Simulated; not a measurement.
# Be_Ga in GaBO3 (R-3c), charge −1

Aim: the structure, spin and electronic states of Be_Ga in GaBO3 (R-3c) with charge −1. The model is a cell of 80 host atoms with 1 Ga taken out and 1 Be put in.

Main program and level: unnamed code; plane-wave PAW DFT, PBEsol and LDA; relaxation and single points of a defect supercell at fixed charge in a uniform background.

**1. Set-up**

The cell holds 80 atoms: 15 Ga, 16 B, 48 O and 1 Be. Its edges and angles: a = 10.832 Å, b = 10.832 Å, c = 10.832 Å, α = 50.1°, β = 50.1°, γ = 50.1°. It derives from GaBO3 (space group R-3c). Nearest the centre at fractional (0.500, 0.500, 0.500): Be72 at 0.00 Å, O59 at 1.99 Å, O38 at 1.99 Å, O46 at 1.99 Å, O70 at 1.99 Å, O27 at 1.99 Å, O15 at 1.99 Å, B63 at 2.90 Å. The cell carries charge −1.

The host's dielectric constants go in as inputs: (3.90, 3.90, 3.48) for the electrons alone, (10.39, 10.39, 11.08) with the ions, computed on the host (DFPT, PBEsol).

The cell's shortest repeat is 9.2 Å.

**2. Geometry, PBEsol**

Random displacements of about 0.05 Å break the site symmetry at the start, so that the relaxation can reach a distorted minimum if there is one. Forces are taken at the zone centre alone. The cell holds 1 electron more than the neutral one, with a uniform background that keeps it neutral on the whole.

qm1.relax/input.yaml

```yaml
crystal:
  lattice:
    - [4.58490462, 2.64709591, 9.44984534]
    - [-4.58490462, 2.64709591, 9.44984534]
    - [0.0, -5.29419183, 9.44984534]
  atoms:
    - { symbol: Ga, position: [0.25, 0.25, 0.25] }
    - { symbol: Ga, position: [0.0, 0.0, 0.0] }
    - { symbol: B, position: [0.125, 0.125, 0.125] }
    - { symbol: B, position: [0.375, 0.375, 0.375] }
    - { symbol: O, position: [0.47446154, 0.27553846, 0.125] }
    - { symbol: O, position: [0.125, 0.47446154, 0.27553846] }
    - { symbol: O, position: [0.27553846, 0.125, 0.47446154] }
    - { symbol: O, position: [0.375, 0.02553846, 0.22446154] }
    - { symbol: O, position: [0.22446154, 0.375, 0.02553846] }
    - { symbol: O, position: [0.02553846, 0.22446154, 0.375] }
    - { symbol: Ga, position: [0.25, 0.25, 0.75] }
    - { symbol: Ga, position: [0.0, 0.0, 0.5] }
    - { symbol: B, position: [0.125, 0.125, 0.625] }
    - { symbol: B, position: [0.375, 0.375, 0.875] }
    - { symbol: O, position: [0.47446154, 0.27553846, 0.625] }
    - { symbol: O, position: [0.125, 0.47446154, 0.77553846] }
    - { symbol: O, position: [0.27553846, 0.125, 0.97446154] }
    - { symbol: O, position: [0.375, 0.02553846, 0.72446154] }
    - { symbol: O, position: [0.22446154, 0.375, 0.52553846] }
    - { symbol: O, position: [0.02553846, 0.22446154, 0.875] }
    - { symbol: Ga, position: [0.25, 0.75, 0.25] }
    - { symbol: Ga, position: [0.0, 0.5, 0.0] }
    - { symbol: B, position: [0.125, 0.625, 0.125] }
    - { symbol: B, position: [0.375, 0.875, 0.375] }
    - { symbol: O, position: [0.47446154, 0.77553846, 0.125] }
    - { symbol: O, position: [0.125, 0.97446154, 0.27553846] }
    - { symbol: O, position: [0.27553846, 0.625, 0.47446154] }
    - { symbol: O, position: [0.375, 0.52553846, 0.22446154] }
    - { symbol: O, position: [0.22446154, 0.875, 0.02553846] }
    - { symbol: O, position: [0.02553846, 0.72446154, 0.375] }
    - { symbol: Ga, position: [0.25, 0.75, 0.75] }
    - { symbol: Ga, position: [0.0, 0.5, 0.5] }
    - { symbol: B, position: [0.125, 0.625, 0.625] }
    - { symbol: B, position: [0.375, 0.875, 0.875] }
    - { symbol: O, position: [0.47446154, 0.77553846, 0.625] }
    - { symbol: O, position: [0.125, 0.97446154, 0.77553846] }
    - { symbol: O, position: [0.27553846, 0.625, 0.97446154] }
    - { symbol: O, position: [0.375, 0.52553846, 0.72446154] }
    - { symbol: O, position: [0.22446154, 0.875, 0.52553846] }
    - { symbol: O, position: [0.02553846, 0.72446154, 0.875] }
    - { symbol: Ga, position: [0.75, 0.25, 0.25] }
    - { symbol: Ga, position: [0.5, 0.0, 0.0] }
    - { symbol: B, position: [0.625, 0.125, 0.125] }
    - { symbol: B, position: [0.875, 0.375, 0.375] }
    - { symbol: O, position: [0.97446154, 0.27553846, 0.125] }
    - { symbol: O, position: [0.625, 0.47446154, 0.27553846] }
    - { symbol: O, position: [0.77553846, 0.125, 0.47446154] }
    - { symbol: O, position: [0.875, 0.02553846, 0.22446154] }
    - { symbol: O, position: [0.72446154, 0.375, 0.02553846] }
    - { symbol: O, position: [0.52553846, 0.22446154, 0.375] }
    - { symbol: Ga, position: [0.75, 0.25, 0.75] }
    - { symbol: Ga, position: [0.5, 0.0, 0.5] }
    - { symbol: B, position: [0.625, 0.125, 0.625] }
    - { symbol: B, position: [0.875, 0.375, 0.875] }
    - { symbol: O, position: [0.97446154, 0.27553846, 0.625] }
    - { symbol: O, position: [0.625, 0.47446154, 0.77553846] }
    - { symbol: O, position: [0.77553846, 0.125, 0.97446154] }
    - { symbol: O, position: [0.875, 0.02553846, 0.72446154] }
    - { symbol: O, position: [0.72446154, 0.375, 0.52553846] }
    - { symbol: O, position: [0.52553846, 0.22446154, 0.875] }
    - { symbol: Ga, position: [0.75, 0.75, 0.25] }
    - { symbol: Ga, position: [0.5, 0.5, 0.0] }
    - { symbol: B, position: [0.625, 0.625, 0.125] }
    - { symbol: B, position: [0.875, 0.875, 0.375] }
    - { symbol: O, position: [0.97446154, 0.77553846, 0.125] }
    - { symbol: O, position: [0.625, 0.97446154, 0.27553846] }
    - { symbol: O, position: [0.77553846, 0.625, 0.47446154] }
    - { symbol: O, position: [0.875, 0.52553846, 0.22446154] }
    - { symbol: O, position: [0.72446154, 0.875, 0.02553846] }
    - { symbol: O, position: [0.52553846, 0.72446154, 0.375] }
    - { symbol: Ga, position: [0.75, 0.75, 0.75] }
    - { symbol: Be, position: [0.5, 0.5, 0.5] }
    - { symbol: B, position: [0.625, 0.625, 0.625] }
    - { symbol: B, position: [0.875, 0.875, 0.875] }
    - { symbol: O, position: [0.97446154, 0.77553846, 0.625] }
    - { symbol: O, position: [0.625, 0.97446154, 0.77553846] }
    - { symbol: O, position: [0.77553846, 0.625, 0.97446154] }
    - { symbol: O, position: [0.875, 0.52553846, 0.72446154] }
    - { symbol: O, position: [0.72446154, 0.875, 0.52553846] }
    - { symbol: O, position: [0.52553846, 0.72446154, 0.875] }
  host:
    repeats: [2, 2, 2]
    atoms:
      - { symbol: Ga, position: [0.5, 0.5, 0.5] }
      - { symbol: Ga, position: [0.0, 0.0, 0.0] }
      # ... 8 more atoms of the perfect host
total_charge: -1
basis:
  ecutwfc: 420
  xc_grid: 2
hamiltonian:
  xc: pbesol
kpoints:
  mp_grid: { grid: [1, 1, 1] }
scf:
  occupations: { method: fixed }
  max_iter: 80
output:
  forces: true
  charged_corrections:
    epsilon: [3.9, 3.9, 3.48]
    static_epsilon: [10.39, 10.39, 11.08]
    defect_position: [0.5, 0.5, 0.5]
relax:
  f_tol: 0.02
  max_steps: 80
  random_displacement: { amplitude: 0.05, seed: 725 }
checkpoint:
  write: "../qm1.relax.run"
  compress: false
  write_wavefunctions: true
  write_every: 100000
```

The run is started by

```bash
> dft run input.yaml --threads 4 --pin off --max-ram 6594MiB --backend cpu --events-out ev --progress --plain --runs-dir out
```

Numbers of over 12 decimals in the logs are rounded to 6 here.

Log:

```text
[... repeated set-up lines and file paths are left out, and long positions are rounded to six places ...]
Engine: dft, aarch64-unknown-linux-gnu
Pseudopotentials: kind: paw
Pseudopotential: Ga, paw, valence charge 13, recommended cutoff 420 eV (normal), Ga.paw
Pseudopotential: B, paw, valence charge 3, recommended cutoff 420 eV (normal), B.paw
Pseudopotential: O, paw, valence charge 6, recommended cutoff 420 eV (normal), O.paw
Pseudopotential: Be, paw, valence charge 2, recommended cutoff 420 eV (normal), Be.paw
Functional definition: PBEsol
  exchange = pbesol_x
  correlation = pbesol_c
Crystal: 80 atoms, lattice volume = 688.139 Å³
Basis set: ecut = 420 eV, 13447 PW (Γ), exchange–correlation on 150×150×150 points (8 copies of the dense FFT grid, shifted against one another)
Bands: 347, of which v1, the nominal top of the filled ones, is band 267 counted from 1 (266 counted from 0)
Symmetry: 1 space group operations
k-points: 1
Non-local potential: Ga, projectors of the file, l = 0: 2, l = 1: 2, l = 2: 3, l = 3: 1
Non-local potential: B, projectors of the file, l = 0: 2, l = 1: 2, l = 2: 1
Non-local potential: O, projectors of the file, l = 0: 2, l = 1: 2, l = 2: 1
Non-local potential: Be, projectors of the file, l = 0: 2, l = 1: 2, l = 2: 1
PAW form: soft (Blöchl's): semilocal exchange-correlation on the pseudo side does not see the compensation charge
PAW frozen core: Ga, regenerated for the run's functional, and the local potential with it (the file was generated under x = pbe(κ = 0.804, μ = 0.219515), c = pbe(β = 0.066725))
PAW frozen core: B, regenerated for the run's functional, and the local potential with it (the file was generated under x = pbe(κ = 0.804, μ = 0.219515), c = pbe(β = 0.066725))
PAW frozen core: O, regenerated for the run's functional, and the local potential with it (the file was generated under x = pbe(κ = 0.804, μ = 0.219515), c = pbe(β = 0.066725))
PAW frozen core: Be, regenerated for the run's functional, and the local potential with it (the file was generated under x = pbe(κ = 0.804, μ = 0.219515), c = pbe(β = 0.066725))
PAW one-centre angular grid: Ga, 590 points (default); XC on 64 Gauss nodes
PAW one-centre angular grid: B, 110 points (default); XC on 64 Gauss nodes
PAW one-centre angular grid: O, 110 points (default); XC on 64 Gauss nodes
PAW one-centre angular grid: Be, 110 points (default); XC on 64 Gauss nodes
Initial density: superposition of atomic densities (neutral atoms scaled as one to the charged cell's electrons: chi_scale 0, normalization atom), corrected by the library's trained network
Initial wavefunctions: pseudopotential atomic-orbital guess
Functional: x = pbesol(κ = 0.804, μ = 0.123457), c = pbesol(β = 0.046)
SCF iter   1: F=—  HF=-85642.541834 eV  |F-HF|=—  |Δ(HF+E_count)|=         —  Δρ=1.86e-2  dr2=1.54e0  ethr=1.77e-3  ⟨swp⟩=5.0  Hψ=1080  notcnv=0  defer=77
preconditioner: auto → Resta (q_TF=auto, 2.615 Å⁻¹)  ε∞=4.3  [insulator: Δε(μ)=3.761 eV  Ē_g=17.997 eV  n_scr=210 (ndim 8)  ℏωp=32.7 eV  f_vac=0.000  ε∞_Penn≈4.3]
SCF iter   2: F=—  HF=-85642.055048 eV  |F-HF|=—  |Δ(HF+E_count)|=   4.87e-1  Δρ=3.42e-3  dr2=5.83e-2  ethr=2.88e-4  ⟨swp⟩=3.0  Hψ=626  notcnv=0  defer=77
SCF iter   3: F=—  HF=-85642.042627 eV  |F-HF|=—  |Δ(HF+E_count)|=   1.24e-2  Δρ=1.63e-3  dr2=1.55e-2  ethr=1.09e-5  ⟨swp⟩=3.0  Hψ=467  notcnv=0  defer=78
SCF iter   4: F=—  HF=-85642.040553 eV  |F-HF|=—  |Δ(HF+E_count)|=   2.07e-3  Δρ=3.92e-4  dr2=6.20e-4  ethr=2.91e-6  ⟨swp⟩=2.0  Hψ=497  notcnv=0  defer=78
SCF iter   5: F=—  HF=-85642.041935 eV  |F-HF|=—  |Δ(HF+E_count)|=   1.38e-3  Δρ=1.85e-4  dr2=2.02e-4  ethr=1.16e-7  ⟨swp⟩=2.0  Hψ=609  notcnv=0  defer=77
SCF iter   6: F=-85642.041848 eV  HF=-85642.041847 eV  |F-HF|=5.54e-7  |Δ(HF+E_count)|=   8.82e-5  Δρ=2.98e-5  dr2=4.68e-6  ethr=1.87e-9  ⟨swp⟩=3.0  Hψ=1232  notcnv=0
SCF 1 converged in 6 iterations: F = -85642.041848 eV  dr2 = 4.68e-6
  greatest PAW one-centre occupation: 0.998 electrons in one spin orbital (limit 2), on the Ga atom at site 30 (counted from 0), in its partial waves of l = 2
relax step   1: F+E_penalty+E_count = -85642.04184774 eV  Δ(F+E_penalty+E_count) = +0.000e0 eV  max|allowed force component| = 3.663e0 eV/Å  Δτ_max = 0.0000 Å  (6 SCF iters, dr2 threshold 1.00e-5 eV, accepted)
[... the SCF cycles and remarks between the steps are left out from here to the last step ...]
relax step   2: F+E_penalty+E_count = -85643.66783586 eV  Δ(F+E_penalty+E_count) = -1.626e0 eV  max|allowed force component| = 1.753e0 eV/Å  Δτ_max = 0.1072 Å  (6 SCF iters, dr2 threshold 1.00e-4 eV, accepted)
relax step   3: F+E_penalty+E_count = -85644.19367137 eV  Δ(F+E_penalty+E_count) = -5.258e-1 eV  max|allowed force component| = 5.456e-1 eV/Å  Δτ_max = 0.0740 Å  (5 SCF iters, dr2 threshold 1.00e-4 eV, accepted)
relax step   4: F+E_penalty+E_count = -85644.28650950 eV  Δ(F+E_penalty+E_count) = -9.284e-2 eV  max|allowed force component| = 2.590e-1 eV/Å  Δτ_max = 0.0229 Å  (5 SCF iters, dr2 threshold 2.88e-5 eV, accepted)
relax step   5: F+E_penalty+E_count = -85644.31987725 eV  Δ(F+E_penalty+E_count) = -3.337e-2 eV  max|allowed force component| = 9.047e-2 eV/Å  Δτ_max = 0.0220 Å  (5 SCF iters, dr2 threshold 6.49e-6 eV, accepted)
relax step   6: F+E_penalty+E_count = -85644.32511494 eV  Δ(F+E_penalty+E_count) = -5.238e-3 eV  max|allowed force component| = 6.002e-2 eV/Å  Δτ_max = 0.0091 Å  (5 SCF iters, dr2 threshold 9.99e-7 eV, accepted)
relax step   7: F+E_penalty+E_count = -85644.32624617 eV  Δ(F+E_penalty+E_count) = -1.131e-3 eV  max|allowed force component| = 2.193e-2 eV/Å  Δτ_max = 0.0048 Å  (6 SCF iters, dr2 threshold 4.40e-7 eV, accepted)
relax step   8: F+E_penalty+E_count = -85644.32639186 eV  Δ(F+E_penalty+E_count) = -1.457e-4 eV  max|allowed force component| = 9.444e-3 eV/Å  Δτ_max = 0.0017 Å  (5 SCF iters, accepted)
relax step   9: F+E_penalty+E_count = -85644.32642635 eV  Δ(F+E_penalty+E_count) = -3.450e-5 eV  max|allowed force component| = 9.207e-3 eV/Å  Δτ_max = 0.0007 Å  (4 SCF iters, accepted)
relax step  10: F+E_penalty+E_count = -85644.32643755 eV  Δ(F+E_penalty+E_count) = -1.120e-5 eV  max|allowed force component| = 1.008e-2 eV/Å  Δτ_max = 0.0006 Å  (3 SCF iters, accepted)
relax step  11: F+E_penalty+E_count = -85644.32646368 eV  Δ(F+E_penalty+E_count) = -2.613e-5 eV  max|allowed force component| = 1.089e-2 eV/Å  Δτ_max = 0.0024 Å  (4 SCF iters, accepted)
relax step  12: F+E_penalty+E_count = -85644.32662476 eV  Δ(F+E_penalty+E_count) = -1.611e-4 eV  max|allowed force component| = 2.619e-2 eV/Å  Δτ_max = 0.0151 Å  (6 SCF iters, accepted)
relax step  13: F+E_penalty+E_count = -85644.32733843 eV  Δ(F+E_penalty+E_count) = -7.137e-4 eV  max|allowed force component| = 2.724e-1 eV/Å  Δτ_max = 0.1952 Å  (7 SCF iters, dr2 threshold 6.86e-7 eV, accepted)
relax step  14: F+E_penalty+E_count = -85644.33131306 eV  Δ(F+E_penalty+E_count) = -3.975e-3 eV  max|allowed force component| = 1.577e-1 eV/Å  Δτ_max = 0.0650 Å  (4 SCF iters, dr2 threshold 7.42e-5 eV, accepted)
relax step  15: F+E_penalty+E_count = -85644.36174183 eV  Δ(F+E_penalty+E_count) = -3.043e-2 eV  max|allowed force component| = 1.532e-1 eV/Å  Δτ_max = 0.2000 Å  (6 SCF iters, dr2 threshold 8.34e-6 eV, accepted)
relax step  16: F+E_penalty+E_count = -85644.37778155 eV  Δ(F+E_penalty+E_count) = -1.604e-2 eV  max|allowed force component| = 2.393e-1 eV/Å  Δτ_max = 0.1976 Å  (6 SCF iters, dr2 threshold 7.86e-6 eV, accepted)
relax step  17: F+E_penalty+E_count = -85644.39210231 eV  Δ(F+E_penalty+E_count) = -1.432e-2 eV  max|allowed force component| = 7.116e-2 eV/Å  Δτ_max = 0.0380 Å  (5 SCF iters, dr2 threshold 5.40e-5 eV, accepted)
relax step  18: F+E_penalty+E_count = -85644.39355219 eV  Δ(F+E_penalty+E_count) = -1.450e-3 eV  max|allowed force component| = 1.617e-2 eV/Å  Δτ_max = 0.0075 Å  (5 SCF iters, dr2 threshold 4.48e-7 eV, accepted)
iter 1 solved again at ethr=7.60e-11 eV; its pass at ethr=3.10e-3 eV (dr2=4.06e-7 eV) is discarded
SCF iter   1: F=—  HF=-85644.393560 eV  |F-HF|=—  |Δ(HF+E_count)|=         —  Δρ=8.22e-6  dr2=4.07e-7  ethr=7.60e-11  ⟨swp⟩=1.0  Hψ=784  notcnv=0  defer=71
SCF iter   2: F=—  HF=-85644.393552 eV  |F-HF|=—  |Δ(HF+E_count)|=   7.60e-6  Δρ=3.65e-6  dr2=1.21e-7  ethr=7.60e-11  ⟨swp⟩=2.0  Hψ=498  notcnv=0  defer=71
SCF iter   3: F=-85644.393552 eV  HF=-85644.393552 eV  |F-HF|=1.36e-8  |Δ(HF+E_count)|=   2.47e-9  Δρ=2.06e-6  dr2=3.87e-8  ethr=1.87e-11  ⟨swp⟩=3.0  Hψ=876  notcnv=0
SCF 19 converged in 3 iterations: F = -85644.393552 eV  dr2 = 3.87e-8
relax step  19: F+E_penalty+E_count = -85644.39355235 eV  Δ(F+E_penalty+E_count) = -1.597e-7 eV  max|allowed force component| = 1.622e-2 eV/Å  Δτ_max = 0.0000 Å  (3 SCF iters, accepted)
NSCF: frozen V_eff on 1 k-points
the band table was solved once a step of the walk had ended and its energy, with any forces and stress, was formed, with the checks that follow a solve (1404 applications of the Hamiltonian). They found nothing against the state; [...]
SCF converged after 3 iterations
Free energy (F): -85644.393552 eV
Harris-Foulkes:  -85644.393552 eV  (|F-HF|=1.36e-8)
Internal energy: -85644.393552 eV  (E = F + TS)
E sigma→0 (E₀):  -85644.393552 eV
Fermi energy:    7.754221 eV
--- Per-component energies (eV) ---
  E_band       = -633.208273
  E_kinetic    = 11024.729873
  E_local      = -43370.716259  (includes V_loc(G=0)·N_el)
  E_nonlocal   = 9062.511215
  E_hartree    = 18431.596049
  E_xc         = -5023.135729
  E_vxc        = -5955.318690  (∫ρ·V_xc dr)
  E_paw        = -38025.085264  (= ΣΔE_a)
  E_vpaw       = -8257.723669  (= ΣTr[D̂ρ^β])
  E_aug_tail   = 0.118989  (compensation charges beyond the density's cutoff)
  E_ewald      = -37759.295819
  E_core_change = 14.883393  (= ΣΔE_core)
  E_smearing   = -0.000000  (= −TS)
  E_closure    = -0.000000  (closes the sum)
  E_deformation_potential = -16.840386  (in the stress; not in F)
  Σ components = -85644.393552   (vs F -85644.393552, Δ=0.00e0)
--- Forces (eV/Å), atoms counted from 1 ---
  atom   1  Ga    -0.00310072    -0.00006854     0.01622247
  atom   2  Ga     0.00070041    -0.00075623     0.00366469
  [... 11 atoms left out ...]
  atom  14  B      0.00870755    -0.00922573     0.00062311
  atom  15  O     -0.00020941     0.00394295     0.00455048
  [... 11 atoms left out ...]
  atom  27  O      0.00503543    -0.00237179     0.00480443
  [... 5 atoms left out ...]
  atom  33  B     -0.00624963    -0.00381464    -0.00592977
  [... 4 atoms left out ...]
  atom  38  O      0.00300986     0.00288223    -0.00675134
  [... 5 atoms left out ...]
  atom  44  B      0.00293066     0.01460821     0.00168991
  [... 1 atom left out ...]
  atom  46  O     -0.00339973    -0.00408130     0.00358038
  [... 12 atoms left out ...]
  atom  59  O     -0.00366093     0.00190971    -0.00625684
  [... 10 atoms left out ...]
  atom  70  O     -0.00238072    -0.00474821    -0.00569995
  [... 1 atom left out ...]
  atom  72  Be     0.00131904    -0.00105131    -0.00062322
  [... 8 atoms left out ...]
  max |Σ_I F_I| component: 1.05e-4 eV/Å
--- Charged-cell corrections in eV (Makov–Payne, q = -1.000 e, ε = [10.390, 10.390, 11.080]) ---
  F (periodic)     = -85644.393552  (uncorrected; the corrections below are reported, never added to it)
  E_corr1          = +0.220341  (monopole, q²α_M/2ε̄L, of the cell on which ε is isotropic)
  F Makov-Payne    = -85644.173212  (F + E_corr1; no measured alignment; for a localised charge, not one spread in a band: unchecked)
  no potential alignment in this run, which stands beside a crystal: run the host's input off dft write-host-input, and read the two finished runs by dft place-levels (neither reads a slab, a wire or a sheet, whose cell leaves a vacuum)
--- Band table (eV) ---
  k-point 0: bands = ["-12.5826", "-11.9515", "-11.8834", "-11.6915", [... 339 left out ...] "20.2251", "20.3211", "20.7145", "20.7158"]
--- Relaxed structure (19 steps of the walk, 19 accepted, 0 SCFs on fresh bases) ---
  F+E_penalty+E_count = -85644.39355235 eV   max|allowed force component| = 1.622e-2 eV/Å
  atoms:
    - { symbol: Ga, position: [0.249820, 0.250534, 0.249105] }
    - { symbol: Ga, position: [-0.000587, 0.000214, -0.001283] }
    [... 11 atoms left out ...]
    - { symbol: B, position: [0.374175, 0.381152, 0.872242] }
    - { symbol: O, position: [0.475556, 0.284135, 0.616572] }
    [... 11 atoms left out ...]
    - { symbol: O, position: [0.283272, 0.618161, 0.474817] }
    [... 5 atoms left out ...]
    - { symbol: B, position: [0.131093, 0.623123, 0.624643] }
    [... 4 atoms left out ...]
    - { symbol: O, position: [0.374580, 0.529538, 0.727092] }
    [... 5 atoms left out ...]
    - { symbol: B, position: [0.872921, 0.374947, 0.379670] }
    [... 1 atom left out ...]
    - { symbol: O, position: [0.617330, 0.476379, 0.282533] }
    [... 12 atoms left out ...]
    - { symbol: O, position: [0.727754, 0.375353, 0.528048] }
    [... 10 atoms left out ...]
    - { symbol: O, position: [0.528729, 0.728450, 0.373897] }
    [... 1 atom left out ...]
    - { symbol: Be, position: [0.480811, 0.481683, 0.480017] }
    [... 8 atoms left out ...]
```

The job ended after 82 s (4 threads of Arm Neoverse V2, shared host; peak memory 1.2 GiB; 5 min of CPU time).

[end of part 1 of 3]

[Logs are printed without paths, hosts, clocks, repeated set-up lines and the standing remarks that a program may print on its own settings, such as how far it seeks lower states.]

[Hosts, paths, dates, database ids (printed as entryN), source tags and the programs' standing remarks are cut or masked in the printed files.]

[A defect's name tells the site on which it was built; relaxed atoms can leave that site.]

[For some hosts the program warned that the k-mesh of the response run may be too coarse for force constants and the static dielectric constant; such warnings are not shown here.]
